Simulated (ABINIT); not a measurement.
# Quasiparticle gap of Sr3BiN (Pm-3m) in ABINIT, part 2 of 3

How does a plane-wave GW calculation on Sr3BiN (Pm-3m) run from the first input to the gap?

ABINIT 10.8.3; LDA and many-body steps on it, plane waves. Known limits of the many-body steps: not at the basis limit; model gap, bands may invert with spin-orbit coupling; screening runs away on this mesh; no spin-orbit coupling; coarse k mesh.

So far. Step 2 (Ground state): The gap is direct, at Γ.

### Step 3. Bands along the symmetry lines

Level of this step: DFT, LDA, plane waves, norm-conserving pseudopotentials (ABINIT).

The cheap functional maps the bands first; the places of the edges decide which points the dearer methods must see.

The input, run.abi:

```
acell 3*1.0 Angstrom
rprim 
  5.234939930000 0.000000000000 0.000000000000
  0.000000000000 5.234939930000 0.000000000000
  0.000000000000 0.000000000000 5.234939930000
ntypat 3
znucl 38 83 7
natom 5
typat 1 1 1 2 3
xred 
  0.500000000000 0.500000000000 0.000000000000
  0.000000000000 0.500000000000 0.500000000000
  0.500000000000 0.000000000000 0.500000000000
  0.000000000000 0.000000000000 0.000000000000
  0.500000000000 0.500000000000 0.500000000000
pp_dirpath "pseudos"
pseudos "Sr.upf, Bi.upf, N.upf"
ecut 36
iscf -2
irdden 1
kptopt 0
nkpt 50
kpt 
  0.00000000 0.00000000 0.00000000
  0.00000000 0.06250000 0.00000000
  0.00000000 0.12500000 0.00000000
  0.00000000 0.18750000 0.00000000
  0.00000000 0.25000000 0.00000000
  0.00000000 0.31250000 0.00000000
  0.00000000 0.37500000 0.00000000
  0.00000000 0.43750000 0.00000000
  0.00000000 0.50000000 0.00000000
  0.06250000 0.50000000 0.00000000
  0.12500000 0.50000000 0.00000000
  0.18750000 0.50000000 0.00000000
  0.25000000 0.50000000 0.00000000
  0.31250000 0.50000000 0.00000000
  0.37500000 0.50000000 0.00000000
  0.43750000 0.50000000 0.00000000
  0.50000000 0.50000000 0.00000000
  0.43750000 0.43750000 0.00000000
  0.37500000 0.37500000 0.00000000
  0.31250000 0.31250000 0.00000000
  0.25000000 0.25000000 0.00000000
  0.18750000 0.18750000 0.00000000
  0.12500000 0.12500000 0.00000000
  0.06250000 0.06250000 0.00000000
  0.00000000 0.00000000 0.00000000
  0.06250000 0.06250000 0.06250000
  0.12500000 0.12500000 0.12500000
  0.18750000 0.18750000 0.18750000
  0.25000000 0.25000000 0.25000000
  0.31250000 0.31250000 0.31250000
  0.37500000 0.37500000 0.37500000
  0.43750000 0.43750000 0.43750000
  0.50000000 0.50000000 0.50000000
  0.43750000 0.50000000 0.43750000
  0.37500000 0.50000000 0.37500000
  0.31250000 0.50000000 0.31250000
  0.25000000 0.50000000 0.25000000
  0.18750000 0.50000000 0.18750000
  0.12500000 0.50000000 0.12500000
  0.06250000 0.50000000 0.06250000
  0.00000000 0.50000000 0.00000000
  0.50000000 0.50000000 0.50000000
  0.50000000 0.50000000 0.43750000
  0.50000000 0.50000000 0.37500000
  0.50000000 0.50000000 0.31250000
  0.50000000 0.50000000 0.25000000
  0.50000000 0.50000000 0.18750000
  0.50000000 0.50000000 0.12500000
  0.50000000 0.50000000 0.06250000
  0.50000000 0.50000000 0.00000000
istwfk *1
nband 36
nbdbuf 2
tolwfr 1e-08
nstep 40
prtwf 0
prtvol 0
indata_prefix "in"
outdata_prefix "out"
tmpdata_prefix "tmp"
```

The run is started by

```console
$ OMP_NUM_THREADS=1 mpirun -n 4 abinit run.abi > log
```

Numbers of over 12 decimals in the logs are rounded to 6 here.

The program printed:

```text
.Version 10.8.3 of ABINIT. v10.8.2 released Aug 2026.

 Symmetries : space group Pm -3 m (#221); Bravais cP (primitive cubic)
[... echo of the input left out ...]
== DATASET  1 ==================================================================
-   mpi_nproc: 4, omp_nthreads: 1 (-1 if OMP is not activated)

--- !DatasetInfo
iteration_state: {dtset: 1, }
dimensions: {natom: 5, nkpt: 50, mband: 36, nsppol: 1, nspinor: 1, nspden: 1, mpw: 10026, }
cutoff_energies: {ecut:  36.0, pawecutdg:  -1.0, }
electrons: {nelect:   5.80000000E+01, charge:   0.00000000E+00, occopt:   1.00000000E+00, tsmear:   1.00000000E-02, }

 Real(R)+Recip(G) space primitive vectors, cartesian coordinates (Bohr,Bohr^-1):
 R(1)=  9.8926028  0.0000000  0.0000000  G(1)=  0.1010856  0.0000000  0.0000000
 R(2)=  0.0000000  9.8926028  0.0000000  G(2)=  0.0000000  0.1010856  0.0000000
 R(3)=  0.0000000  0.0000000  9.8926028  G(3)=  0.0000000  0.0000000  0.1010856
 Unit cell volume ucvol=  9.6812561E+02 bohr^3
 Angles (23,13,12)=  9.00000000E+01  9.00000000E+01  9.00000000E+01 degrees

 getcut: wavevector=  0.0000  0.0000  0.0000  ngfft=  54  54  54
         ecut(hartree)=     36.000   => boxcut(ratio)=   2.02100

--- Pseudopotential description ------------------------------------------------
- Sr Generated using ONCVPSP code by D. R. Hamann
- 38.00000  10.00000  180309                  znucl, zion, pspdat
12 -1012 2 -1 1812                            pspcod,pspxc,lmax,lloc,mmax
     nproj     2     2     2
  pspatm : epsatm=   12.22067766
         --- l  ekb(1:nproj) -->
             0   10.067142    1.054393
             1    7.520551    1.675795
             2    4.085003    0.971115
 pspatm: atomic psp has been read  and splines computed

- Bi Generated using ONCVPSP code by D. R. Hamann
- 83.00000  23.00000  180309                  znucl, zion, pspdat
12 -1012 2 -1 1454                            pspcod,pspxc,lmax,lloc,mmax
     nproj     2     2     2
  pspatm : epsatm=   28.50282335
         --- l  ekb(1:nproj) -->
[...]
pspatm: atomic psp has been read  and splines computed

- N Generated using ONCVPSP code by D. R. Hamann
-  7.00000   5.00000  180309                  znucl, zion, pspdat
12 -1012 1 -1 1058                            pspcod,pspxc,lmax,lloc,mmax
     nproj     2     2     0
  pspatm : epsatm=    5.30777321
         --- l  ekb(1:nproj) -->
[...]
pspatm: atomic psp has been read  and splines computed

--------------------------------------------------------------------------------

================================================================================
 prteigrs : about to open file out_EIG
 Non-SCF case, kpt    1 (  0.00000  0.00000  0.00000), residuals and eigenvalues=
  2.90E-09  1.45E-09  2.58E-09  4.35E-09  4.41E-09  3.41E-09  6.32E-09  1.83E-09
  3.12E-09  3.27E-09  2.31E-09  3.54E-09  2.05E-09  5.49E-09  8.04E-09  3.20E-09
[...]
9.33E-09  6.90E-09  2.03E-08  2.30E-04
[...]
Non-SCF case, kpt   49 (  0.50000  0.50000  0.06250), residuals and eigenvalues=
[...]
Non-SCF case, kpt   50 (  0.50000  0.50000  0.00000), residuals and eigenvalues=
[...]
1.5581E-01  2.0277E-01  2.0281E-01  2.0281E-01  2.2235E-01  3.2947E-01
  3.5995E-01  3.5995E-01  3.6109E-01  3.6109E-01  3.6980E-01  3.9900E-01

--- !ResultsGS
iteration_state: {dtset: 1, }
comment   : Summary of ground state results
lattice_vectors:
- [  9.8926028,   0.0000000,   0.0000000, ]
- [  0.0000000,   9.8926028,   0.0000000, ]
- [  0.0000000,   0.0000000,   9.8926028, ]
lattice_lengths: [   9.89260,    9.89260,    9.89260, ]
lattice_angles: [ 90.000,  90.000,  90.000, ] # degrees, (23, 13, 12)
lattice_volume:   9.6812561E+02
convergence: {deltae:  0.000E+00, res2:  0.000E+00, residm:  9.971E-09, diffor:  0.000E+00, }
etotal    :  -3.45529913E+02
entropy   :   0.00000000E+00
fermie    :   2.56169248E-01
cartesian_stress_tensor: null
pressure_GPa: null
xred      :
- [  5.0000E-01,   5.0000E-01,   0.0000E+00, Sr]
- [  0.0000E+00,   5.0000E-01,   5.0000E-01, Sr]
- [  5.0000E-01,   0.0000E+00,   5.0000E-01, Sr]
- [  0.0000E+00,   0.0000E+00,   0.0000E+00, Bi]
- [  5.0000E-01,   5.0000E-01,   5.0000E-01,  N]
cartesian_forces: null
force_length_stats: {min: null, max: null, mean: null, }

 Integrated electronic density in atomic spheres:
 ------------------------------------------------
 Atom  Sphere_radius  Integrated_density
[...]
================================================================================

 ----iterations are completed or convergence reached----

 Mean square residual over all n,k,spin=   51.711E-10; max=  99.711E-10
 reduced coordinates (array xred) for    5 atoms
[...]
0.000000000000      0.000000000000      0.000000000000
       0.500000000000      0.500000000000      0.500000000000

 cartesian coordinates (angstrom) at end:
[...]
length scales=  1.889726125908  1.889726125908  1.889726125908 bohr
              =  1.000000000000  1.000000000000  1.000000000000 angstroms
 prteigrs : about to open file out_EIG
 Eigenvalues (hartree) for nkpt=  50  k points:
 kpt#   1, nband= 36, wtk=  1.00000, kpt=  0.0000  0.0000  0.0000 (reduced coord)
[...]
kpt#   2, nband= 36, wtk=  1.00000, kpt=  0.0000  0.0625  0.0000 (reduced coord)
[...]
kpt#   3, nband= 36, wtk=  1.00000, kpt=  0.0000  0.1250  0.0000 (reduced coord)
[...]
kpt#  49, nband= 36, wtk=  1.00000, kpt=  0.5000  0.5000  0.0625 (reduced coord)
[...]
0.36247    0.36247    0.36995    0.39933
 kpt#  50, nband= 36, wtk=  1.00000, kpt=  0.5000  0.5000  0.0000 (reduced coord)
[...]
-0.37323   -0.37323   -0.36493   -0.36436   -0.35379   -0.13968   -0.10952    0.15581
   0.15581    0.20277    0.20281    0.20281    0.22235    0.32947    0.35995    0.35995
   0.36109    0.36109    0.36980    0.39900

== END DATASET(S) ==============================================================
================================================================================

 -outvars: echo values of variables after computation  --------
            nband          36
             nkpt          50
          spgroup         221
 [... the other variables as echoed above ...]

 Calculation completed.
```

It took 92 s on 4 MPI ranks of Arm Neoverse V1, shared host; peak memory 0.58 GiB.

Numbers from this step:

- gap: 0.2585 eV
- k of the valence top: 0, 0, 0
- k of the conduction bottom: 0, 0, 0
- least direct gap: 0.2585 eV

The gap is 0.259 eV, as in the run before at this level.

Electronic bands along the path, in eV, zero at the top of the highest filled band:

| point | band 26 | band 27 | band 28 | band 29 | band 30 | band 31 | band 32 | band 33 |
| --- | --- | --- | --- | --- | --- | --- | --- | --- |
| Γ | -0.90 | 0.00 | 0.00 | 0.00 | 0.26 | 0.26 | 0.29 | 1.32 |
| halfway | -1.04 | -1.04 | -0.44 | -0.44 | 0.73 | 0.81 | 1.53 | 2.37 |
| X | -1.20 | -1.20 | -0.65 | -0.65 | 1.48 | 1.60 | 1.86 | 2.78 |
| halfway | -1.33 | -1.32 | -1.21 | -0.80 | 1.92 | 2.31 | 2.52 | 2.76 |
| M | -1.45 | -1.45 | -1.45 | -0.92 | 1.99 | 2.82 | 2.82 | 2.85 |
| halfway | -1.21 | -1.19 | -0.87 | -0.65 | 1.19 | 1.83 | 1.94 | 2.19 |
| Γ | -0.90 | 0.00 | 0.00 | 0.00 | 0.26 | 0.26 | 0.29 | 1.32 |
| halfway | -1.87 | -1.17 | -1.09 | -1.09 | 1.83 | 1.83 | 2.05 | 2.92 |
| R | -2.38 | -1.51 | -1.51 | -1.51 | 1.82 | 1.82 | 1.82 | 2.81 |
| halfway | -1.57 | -1.42 | -1.40 | -1.25 | 2.34 | 2.36 | 2.44 | 2.57 |
| X | -1.20 | -1.20 | -0.65 | -0.65 | 1.48 | 1.60 | 1.86 | 2.78 |
| jump to R | -2.38 | -1.51 | -1.51 | -1.51 | 1.82 | 1.82 | 1.82 | 2.81 |
| halfway | -1.73 | -1.52 | -1.52 | -1.49 | 1.99 | 2.35 | 2.35 | 3.00 |
| M | -1.45 | -1.45 | -1.45 | -0.92 | 1.99 | 2.82 | 2.82 | 2.85 |

### Step 4. Empty states on the mesh, 2×2×2 mesh, 177 bands

The sums over transitions need many empty states on a uniform mesh; this step solves for them.

The input, run.abi:

```
acell 3*1.0 Angstrom
rprim 
  5.234939930000 0.000000000000 0.000000000000
  0.000000000000 5.234939930000 0.000000000000
  0.000000000000 0.000000000000 5.234939930000
ntypat 3
znucl 38 83 7
natom 5
typat 1 1 1 2 3
xred 
  0.500000000000 0.500000000000 0.000000000000
  0.000000000000 0.500000000000 0.500000000000
  0.500000000000 0.000000000000 0.500000000000
  0.000000000000 0.000000000000 0.000000000000
  0.500000000000 0.500000000000 0.500000000000
pp_dirpath "pseudos"
pseudos "Sr.upf, Bi.upf, N.upf"
ecut 36
ngkpt 2 2 2
nshiftk 1
shiftk 0 0 0
kptopt 1
chksymbreak 0
iscf -2
irdden 1
istwfk *1
nband 177
nbdbuf 16
tolwfr 1e-09
nstep 60
prtvol 0
indata_prefix "in"
outdata_prefix "out"
tmpdata_prefix "tmp"
```

The program printed:

```text
.Version 10.8.3 of ABINIT. v10.8.2 released Aug 2026.

 Symmetries : space group Pm -3 m (#221); Bravais cP (primitive cubic)
[... echo of the input left out ...]
== DATASET  1 ==================================================================
-   mpi_nproc: 4, omp_nthreads: 1 (-1 if OMP is not activated)

--- !DatasetInfo
iteration_state: {dtset: 1, }
dimensions: {natom: 5, nkpt: 4, mband: 177, nsppol: 1, nspinor: 1, nspden: 1, mpw: 10026, }
cutoff_energies: {ecut:  36.0, pawecutdg:  -1.0, }
electrons: {nelect:   5.80000000E+01, charge:   0.00000000E+00, occopt:   1.00000000E+00, tsmear:   1.00000000E-02, }

 Real(R)+Recip(G) space primitive vectors, cartesian coordinates (Bohr,Bohr^-1):
 R(1)=  9.8926028  0.0000000  0.0000000  G(1)=  0.1010856  0.0000000  0.0000000
 R(2)=  0.0000000  9.8926028  0.0000000  G(2)=  0.0000000  0.1010856  0.0000000
 R(3)=  0.0000000  0.0000000  9.8926028  G(3)=  0.0000000  0.0000000  0.1010856
 Unit cell volume ucvol=  9.6812561E+02 bohr^3
 Angles (23,13,12)=  9.00000000E+01  9.00000000E+01  9.00000000E+01 degrees

 getcut: wavevector=  0.0000  0.0000  0.0000  ngfft=  54  54  54
         ecut(hartree)=     36.000   => boxcut(ratio)=   2.02100

--- Pseudopotential description ------------------------------------------------
- Sr Generated using ONCVPSP code by D. R. Hamann
- 38.00000  10.00000  180309                  znucl, zion, pspdat
12 -1012 2 -1 1812                            pspcod,pspxc,lmax,lloc,mmax
     nproj     2     2     2
  pspatm : epsatm=   12.22067766
         --- l  ekb(1:nproj) -->
             0   10.067142    1.054393
             1    7.520551    1.675795
             2    4.085003    0.971115
 pspatm: atomic psp has been read  and splines computed

- Bi Generated using ONCVPSP code by D. R. Hamann
- 83.00000  23.00000  180309                  znucl, zion, pspdat
12 -1012 2 -1 1454                            pspcod,pspxc,lmax,lloc,mmax
     nproj     2     2     2
  pspatm : epsatm=   28.50282335
         --- l  ekb(1:nproj) -->
[...]
pspatm: atomic psp has been read  and splines computed

- N Generated using ONCVPSP code by D. R. Hamann
-  7.00000   5.00000  180309                  znucl, zion, pspdat
12 -1012 1 -1 1058                            pspcod,pspxc,lmax,lloc,mmax
     nproj     2     2     0
  pspatm : epsatm=    5.30777321
         --- l  ekb(1:nproj) -->
[...]
pspatm: atomic psp has been read  and splines computed

--------------------------------------------------------------------------------

================================================================================
 prteigrs : about to open file out_EIG
 Non-SCF case, kpt    1 (  0.00000  0.00000  0.00000), residuals and eigenvalues=
  5.83E-10  2.79E-10  2.25E-10  3.23E-10  7.36E-10  7.85E-10  9.08E-10  3.66E-10
  3.57E-10  8.12E-10  5.14E-10  4.80E-10  4.36E-10  4.76E-10  8.89E-10  4.63E-10
  5.58E-10  8.32E-10  3.65E-10  6.76E-10  8.15E-10  2.78E-10  2.82E-10  1.32E-10
[...]
4.68E-05
 -5.3484E+00 -3.0675E+00 -3.0675E+00 -3.0675E+00 -1.0301E+00 -1.0265E+00
 -1.0265E+00 -5.4174E-01 -5.4174E-01 -5.4174E-01 -5.4156E-01 -5.4156E-01
 -3.8127E-01 -3.8127E-01 -3.8127E-01 -3.7147E-01 -3.7147E-01 -3.7147E-01
[...]
1.9519E+00  1.9609E+00  1.9609E+00  1.9609E+00  1.9713E+00  1.9713E+00
  1.9713E+00  2.0037E+00  2.0037E+00  2.0037E+00  2.0310E+00  2.0321E+00
[...]
prteigrs : prtvol=0 or 1, do not print more k-points.

--- !ResultsGS
iteration_state: {dtset: 1, }
comment   : Summary of ground state results
lattice_vectors:
- [  9.8926028,   0.0000000,   0.0000000, ]
- [  0.0000000,   9.8926028,   0.0000000, ]
- [  0.0000000,   0.0000000,   9.8926028, ]
lattice_lengths: [   9.89260,    9.89260,    9.89260, ]
lattice_angles: [ 90.000,  90.000,  90.000, ] # degrees, (23, 13, 12)
lattice_volume:   9.6812561E+02
convergence: {deltae:  0.000E+00, res2:  0.000E+00, residm:  9.964E-10, diffor:  0.000E+00, }
etotal    :  -3.45529913E+02
entropy   :   0.00000000E+00
fermie    :   2.56169248E-01
cartesian_stress_tensor: null
pressure_GPa: null
xred      :
- [  5.0000E-01,   5.0000E-01,   0.0000E+00, Sr]
- [  0.0000E+00,   5.0000E-01,   5.0000E-01, Sr]
- [  5.0000E-01,   0.0000E+00,   5.0000E-01, Sr]
- [  0.0000E+00,   0.0000E+00,   0.0000E+00, Bi]
- [  5.0000E-01,   5.0000E-01,   5.0000E-01,  N]
cartesian_forces: null
force_length_stats: {min: null, max: null, mean: null, }

 Integrated electronic density in atomic spheres:
 ------------------------------------------------
 Atom  Sphere_radius  Integrated_density
[...]
================================================================================

 ----iterations are completed or convergence reached----

 Mean square residual over all n,k,spin=   44.684E-11; max=  99.642E-11
 reduced coordinates (array xred) for    5 atoms
[...]
0.000000000000      0.000000000000      0.000000000000
       0.500000000000      0.500000000000      0.500000000000

 cartesian coordinates (angstrom) at end:
    1      2.617470     2.617470     0.000000
    2      0.000000     2.617470     2.617470
    3      2.617470     0.000000     2.617470
    4      0.000000     0.000000     0.000000
    5      2.617470     2.617470     2.617470
 length scales=  1.889726125908  1.889726125908  1.889726125908 bohr
              =  1.000000000000  1.000000000000  1.000000000000 angstroms
 prteigrs : about to open file out_EIG
 Eigenvalues (hartree) for nkpt=   4  k points:
 kpt#   1, nband=177, wtk=  0.12500, kpt=  0.0000  0.0000  0.0000 (reduced coord)
[...]
1.95193    1.95193    1.95193    1.96087    1.96087    1.96087    1.97126    1.97126
   1.97126    2.00371    2.00371    2.00372    2.03100    2.03207    2.04464    2.04521
   2.04872
 prteigrs : prtvol=0 or 1, do not print more k-points.

== END DATASET(S) ==============================================================
================================================================================

 -outvars: echo values of variables after computation  --------
            nband         177
             nkpt           4
          spgroup         221
 [... the other variables as echoed above ...]

 Calculation completed.
```

Run time: 82 s. Hardware: 4 MPI ranks; peak memory 0.5 GiB.

Numbers from this step:

| Property | Result |
| --- | --- |
| gap | 0.2585 eV |
| k of the valence top | 0, 0, 0 |
| k of the conduction bottom | 0, 0, 0 |
| least direct gap | 0.2585 eV |
| k points computed | 4 |
| lowest point of the top converged band, above the valence top | 45.74 eV |

On this mesh the gap is 0.259 eV.

### Step 5. Screening, 2×2×2 mesh, 161 bands, screening to 130.6 eV

The RPA dielectric matrix is built and inverted for each q.

This step: RPA screening on LDA, plane waves, norm-conserving pseudopotentials.

run.abi, as its differences from that of step 4:

```diff
@@ -23,10 +23,11 @@
 chksymbreak 0
-iscf -2
-irdden 1
 istwfk *1
-nband 177
-nbdbuf 16
-tolwfr 1e-09
-nstep 60
-prtvol 0
+occopt 1
+irdwfk 1
+optdriver 3
+nband 161
+ecuteps 4.8
+inclvkb 2
+awtr 1
+symchi 1
 indata_prefix "in"
```

The program printed:

```text
.Version 10.8.3 of ABINIT. v10.8.2 released Aug 2026.

 Symmetries : space group Pm -3 m (#221); Bravais cP (primitive cubic)
[... echo of the input left out ...]
== DATASET  1 ==================================================================
-   mpi_nproc: 4, omp_nthreads: 1 (-1 if OMP is not activated)

--- !DatasetInfo
iteration_state: {dtset: 1, }
dimensions: {natom: 5, nkpt: 4, mband: 161, nsppol: 1, nspinor: 1, nspden: 1, mpw: 10026, }
cutoff_energies: {ecut:  36.0, pawecutdg:  -1.0, }
electrons: {nelect:   5.80000000E+01, charge:   0.00000000E+00, occopt:   1.00000000E+00, tsmear:   1.00000000E-02, }

 SCREENING: Calculation of the susceptibility and dielectric matrices

 Based on a program developped by R.W. Godby, V. Olevano, G. Onida, and L. Reining.
 Incorporated in ABINIT by V. Olevano, G.-M. Rignanese, and M. Torrent.
.Using double precision arithmetic ; gwpc =  8

[... cell and pseudopotentials left out ...]
--------------------------------------------------------------------------------

 ==== K-mesh for the wavefunctions ====
 Number of points in the irreducible wedge :     4
[... list of points left out ...]
 Together with 48 symmetry operations and time-reversal symmetry
 yields     8 points in the full Brillouin Zone.

 ==== Q-mesh for the screening function ====
 Number of points in the irreducible wedge :     4
[... list of points left out ...]
 Together with 48 symmetry operations and time-reversal symmetry
 yields     8 points in the full Brillouin Zone.

 setmesh: FFT mesh size selected  =    40x   40x   40
          total number of points  =        64000

 vcoul_init : cutoff-mode = AUXILIARY_FUNCTION
 q-points for optical limit:   1
     1)      0.000010    0.000020    0.000030

- screening: taking advantage of time-reversal symmetry
- Maximum band index for partially occupied states nbvw = 29
- Remaining bands to be divided among processors   nbcw = 132
- Number of bands treated by each node ~33

 Number of electrons calculated from density =   58.0000; Expected =   58.0000
 average of density, n =  0.059910
 r_s =    1.5854
 omega_plasma =   23.6104 [eV]

 calculating chi0 at frequencies [eV] :
  1    0.000000E+00    0.000000E+00
  2    0.000000E+00    2.361042E+01

--------------------------------------------------------------------------------
  q-point number  1        q = ( 0.000000, 0.000000, 0.000000) [r.l.u.]
--------------------------------------------------------------------------------
[... chi0 elements left out ...]
 For q-point:  0.000010 0.000020 0.000030
  dielectric constant = 762.7184
  dielectric constant without local fields = 877.4727

  Average fulfillment of the sum rule on Im[epsilon] for q-point    1 :     67.40  [%]
[... wings left out ...]
  q-point number  2        q = ( 0.500000, 0.000000, 0.000000) [r.l.u.]
--------------------------------------------------------------------------------
[... chi0 elements left out ...]
  Average fulfillment of the sum rule on Im[epsilon] for q-point    2 :     74.18  [%]

 [... 2 further q-points ...]
```

Wall time 55 s (4 MPI ranks); peak memory 1.8 GiB.

Numbers from this step:

| Quantity | Value |
| --- | --- |
| ε∞ with local fields, on this mesh, along the program's q direction | 762.7 |
| the same without local fields | 877.5 |
| plasma frequency | 23.61 eV |
| plane waves in the screening matrix | 461 |

Local fields lower ε∞ by 13 %. The value itself is an artefact of the mesh, where one narrow direct gap carries too much weight.

[end of part 2 of 3]

[Paths, hosts, dates, memory and timing lines, banners, echoed tables and standing remarks are left out of the program output.]

[Logs are printed without paths, hosts, clocks, repeated set-up lines and the standing remarks that a program may print on its own settings, such as how far it seeks lower states.]

[Runs of the session that timed out or met a known fault of the program may be left out.]

[Hosts, paths, dates, database ids (printed as entryN), source tags and the programs' standing remarks are cut or masked in the printed files.]

[G0W0 gaps are taken among the corrected bands and points alone; a level outside them can change the order at an edge.]

[Where the unnamed code stands beside ABINIT at settings called matched, ABINIT's density can come from a denser mesh and the files from another edition; pairs whose starting gaps differed by over 0.03 eV were left out, so agreement reads better than it is.]
